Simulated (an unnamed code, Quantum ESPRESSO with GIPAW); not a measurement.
# Solid-state NMR of KNbF6 by GIPAW, part 2 of 2

Aim: the magnetic shielding tensor of every site in KNbF6 and the field gradients at its nuclei.

Quantum ESPRESSO with GIPAW; PBEsol.

So far. Step 3 (Shieldings): An axis of order three or more runs through K, so two principal values coincide and the skew is ±1. In this run the largest span is that of F(1) (site symmetry m), with principal values -135.5, -131.9 and 267.3 ppm. On F(1) the most shielded direction lies along its short bond to Nb: a field along the bond can't mix the bonding orbital with those across it, so the paramagnetic term is smallest there.

## Step 4: Field gradients

Level of this step: DFT, PBEsol, plane-wave PAW, default files, scalar-relativistic, field gradients (unnamed code).

93Nb and 39K have a quadrupole moment, which couples to the field gradient and broadens the lines. The gradient is a property of the ground-state density and needs no response; it is taken from a second code that counts the whole PAW charge. C_Q = eQV_zz/h, with Q = -0.32 barn for 93Nb, 0.0603 barn for 39K.

This step: DFT, PBEsol, plane-wave PAW, default files (PAW set soft_2), scalar-relativistic, field gradients (unnamed code), on the same atoms.

input.yaml

```yaml
crystal:
  lattice:
    - [5.26510201, 0.0, 0.0]
    - [0.0, 5.26510201, 0.0]
    - [0.0, 0.0, 9.62034936]
  atoms:
    - { symbol: Nb, position: [0.0, 0.0, 0.0] }
    - { symbol: Nb, position: [0.0, 0.0, 0.5] }
    - { symbol: K, position: [0.5, 0.5, 0.75] }
    - { symbol: K, position: [0.5, 0.5, 0.25] }
    - { symbol: F, position: [0.8175938989, 0.8175938989, 0.8613312661] }
    - { symbol: F, position: [0.8175938989, 0.1824061011, 0.6386687339] }
    - { symbol: F, position: [0.1824061011, 0.8175938989, 0.6386687339] }
    - { symbol: F, position: [0.1824061011, 0.1824061011, 0.8613312661] }
    - { symbol: F, position: [0.7430662177, 0.2569337823, 0.0] }
    - { symbol: F, position: [0.2569337823, 0.2569337823, 0.5] }
    - { symbol: F, position: [0.7430662177, 0.7430662177, 0.5] }
    - { symbol: F, position: [0.2569337823, 0.7430662177, 0.0] }
    - { symbol: F, position: [0.1824061011, 0.1824061011, 0.1386687339] }
    - { symbol: F, position: [0.8175938989, 0.8175938989, 0.1386687339] }
    - { symbol: F, position: [0.8175938989, 0.1824061011, 0.3613312661] }
    - { symbol: F, position: [0.1824061011, 0.8175938989, 0.3613312661] }
kpoints:
  mp_grid: { grid: [3, 3, 2] }
scf:
  occupations: { method: fixed }
hamiltonian:
  xc: pbesol
  pseudopotentials: { kind: paw, frozen_core: stored }
output:
  forces: false
  stress: false
  efg: { quadrupole_moments_barn: { Nb: -0.32, K: 0.0603 } }
```

Launch:

```
dft run input.yaml --threads 4 --pin off --max-ram 16384MiB --backend cpu --events-out ev --progress --plain --runs-dir out
```

The log of the run:

```text
[... set-up, SCF cycles and energies left out ...]
--- PAW observables at the nuclei: V_zz in 10²¹ V/m², potentials from the cell's mean, atoms counted from 1 ---
  atom   1  Nb V_zz =    -1.701597   η = 0.1282   by run symmetry: allowed   C_q = +13.1662 MHz
  atom   2  Nb V_zz =    -1.701597   η = 0.1282   by run symmetry: allowed   C_q = +13.1662 MHz
  atom   3  K  V_zz =    +0.623201   η = 0.0000   by run symmetry: allowed   C_q = +0.9087 MHz
  atom   4  K  V_zz =    +0.623201   η = 0.0000   by run symmetry: allowed   C_q = +0.9087 MHz
  atom   5  F  V_zz =    +3.759637   η = 0.1091   by run symmetry: allowed
  atom   6  F  V_zz =    +3.759637   η = 0.1091   by run symmetry: allowed
  atom   7  F  V_zz =    +3.759637   η = 0.1091   by run symmetry: allowed
  atom   8  F  V_zz =    +3.759637   η = 0.1091   by run symmetry: allowed
  atom   9  F  V_zz =    +3.421699   η = 0.3662   by run symmetry: allowed
  atom  10  F  V_zz =    +3.421699   η = 0.3662   by run symmetry: allowed
  atom  11  F  V_zz =    +3.421699   η = 0.3662   by run symmetry: allowed
  atom  12  F  V_zz =    +3.421699   η = 0.3662   by run symmetry: allowed
  atom  13  F  V_zz =    +3.759637   η = 0.1091   by run symmetry: allowed
  atom  14  F  V_zz =    +3.759637   η = 0.1091   by run symmetry: allowed
  atom  15  F  V_zz =    +3.759637   η = 0.1091   by run symmetry: allowed
  atom  16  F  V_zz =    +3.759637   η = 0.1091   by run symmetry: allowed
[the lines on potentials at the nuclei are left out]
```

The job ended after 4 s (4 threads of Intel Xeon Platinum 8488C (Sapphire Rapids), shared host; peak memory 0.79 GiB).

Among nuclei of half-integer spin the second-order effect is largest for 39K on K (spin 3/2, C_Q 0.91 MHz): at 9.4 T it moves the centre of gravity of the MAS line by -59 ppm from δ_iso, and by a quarter of that at twice the field, by δ_Q = −(3/40)(C_Q/ν0)²(1 + η²/3)[I(I+1) − 3/4]/[I²(2I−1)²] × 10⁶ ppm with ν0 = 18.7 MHz.

## Step 5: Sites, surroundings and shifts

Covalently bonded atoms count as neighbours within 1.18 times the sum of their radii. Otherwise a cation's neighbours lie within 1.2 times its shortest bond (1.3 for large cations, each anion's radius taken off where they differ), and an anion's are the cations that count it.

| site | atom no. | atoms in cell | surroundings | bonds (Å) | σ_iso (ppm) | C_Q (MHz) | η_Q |
| --- | --- | --- | --- | --- | --- | --- | --- |
| Nb | 1 | 2 | NbF6 | 1.90 to 1.91 | 729 | 13.17 | 0.13 |
| K | 3 | 2 | KF8 | 2.60 to 3.01 | 1238.5 | 0.91 | 0.00 |
| F(1) | 5 | 8 | bound to NbK | 1.90 to 2.60 | 0.0 | - | - |
| F(2) | 9 | 4 | bound to NbK2 | 1.91 to 3.01 | 13.3 | - | - |

By surroundings the F shieldings are 2-coordinate: 0.0; 3-coordinate: 13.3 ppm.

Simulated spectrum: 19F MAS at 60 kHz, 9.4 T (376.7 MHz), lines broadened by 2 ppm; the axis counts ppm from the isotropic position of F(2), as −Δσ; rigid lattice, with dipolar and J couplings left out. Lines over 1.5 % of the strongest (ppm: area): 331.8: 0.02, 172.6: 0.27, 159.3: 0.12, 13.3: 1.00, 0.0: 0.52, -146.0: 0.16, -159.3: 0.08, -305.2: 0.07, -318.5: 0.03. Spinning sidebands lie 159.3 ppm apart.

At this broadening the 2 isotropic lines are resolved; in a real sample the residual dipolar coupling among these abundant spins may hide that.

Simulated spectrum: 93Nb fast MAS, 9.4 T (98.2 MHz), central transition to second order, lines broadened by 3 ppm; the axis counts ppm from the isotropic position of Nb, as −Δσ; rigid lattice, with dipolar and J couplings and satellite transitions left out.

| offset (ppm) | intensity |
| --- | --- |
| 7.5 | 0.00 |
| 4.8 | 0.00 |
| 2.2 | 0.01 |
| -0.4 | 0.01 |
| -2.8 | 0.02 |
| -5.4 | 0.13 |
| -8.0 | 0.63 |
| -10.4 | 0.96 |
| -11.2 | 1.00 |
| -13.0 | 0.86 |
| -15.7 | 0.65 |
| -18.1 | 0.57 |
| -20.7 | 0.53 |
| -23.3 | 0.50 |
| -25.9 | 0.50 |
| -28.3 | 0.50 |
| -30.9 | 0.53 |
| -33.5 | 0.60 |
| -35.9 | 0.78 |
| -37.2 | 0.84 |
| -38.6 | 0.74 |
| -41.2 | 0.36 |
| -43.6 | 0.12 |
| -46.2 | 0.09 |
| -48.8 | 0.08 |
| -51.4 | 0.08 |
| -53.8 | 0.07 |
| -56.4 | 0.07 |
| -59.1 | 0.07 |
| -61.5 | 0.05 |
| -64.1 | 0.01 |
| -66.7 | 0.00 |
| -69.1 | 0.00 |
| -71.7 | 0.00 |
| -74.3 | 0.00 |
| -76.7 | 0.00 |

Most prominent maxima (ppm: height): -11.2: 1.00, -37.2: 0.84.

## Step 6: Summary of results

| Property | Result |
| --- | --- |
| 19F shielding without shape term | 0.0, 13.3 ppm |
| 93Nb shielding without shape term | 729 ppm |
| 93Nb size of C_Q | 13.17 MHz |
| 39K shielding without shape term | 1238.5 ppm |
| 39K size of C_Q | 0.91 MHz |

**Reading.** 19F has 2 sites, in the ratio 2:1: F(1) (bound to NbK) at a shielding of 0.0 and F(2) (bound to NbK2) at a shielding of 13.3 ppm, shape term left out. A shift needs a reference, δ = σ_ref − σ, fixed on measured compounds; these shieldings lie outside the range that the measured compounds cover, so none is given. No sound run at another cutoff or mesh is at hand, so convergence rests on the f-sum rule and on experience with these files. The scalar-relativistic files are used with non-relativistic response operators, which weighs most on the heavy atoms' own shieldings. This build of gipaw.x prints that it is not audited and that its numbers are no references by themselves. It also reports spline_ps as false although the input sets it; why was not traced. The field gradients use PAW files made for PBE. Without spin-orbit coupling, gradients at and beside the heavy atoms are unsure.

[Banner, clock, file and message-heading lines were taken out of the pw.x and gipaw.x logs.]

[Logs are printed without paths, hosts, clocks, repeated set-up lines and the standing remarks that a program may print on its own settings, such as how far it seeks lower states.]

[Hosts, paths, dates, database ids (printed as entryN), source tags and the programs' standing remarks are cut or masked in the printed files.]

[Where no reference line passes its bar on scatter, no shift is given, so a measured shift of this compound may stand uncompared.]

[This study's Quantum ESPRESSO runs used a patched development version (8.0dev).]
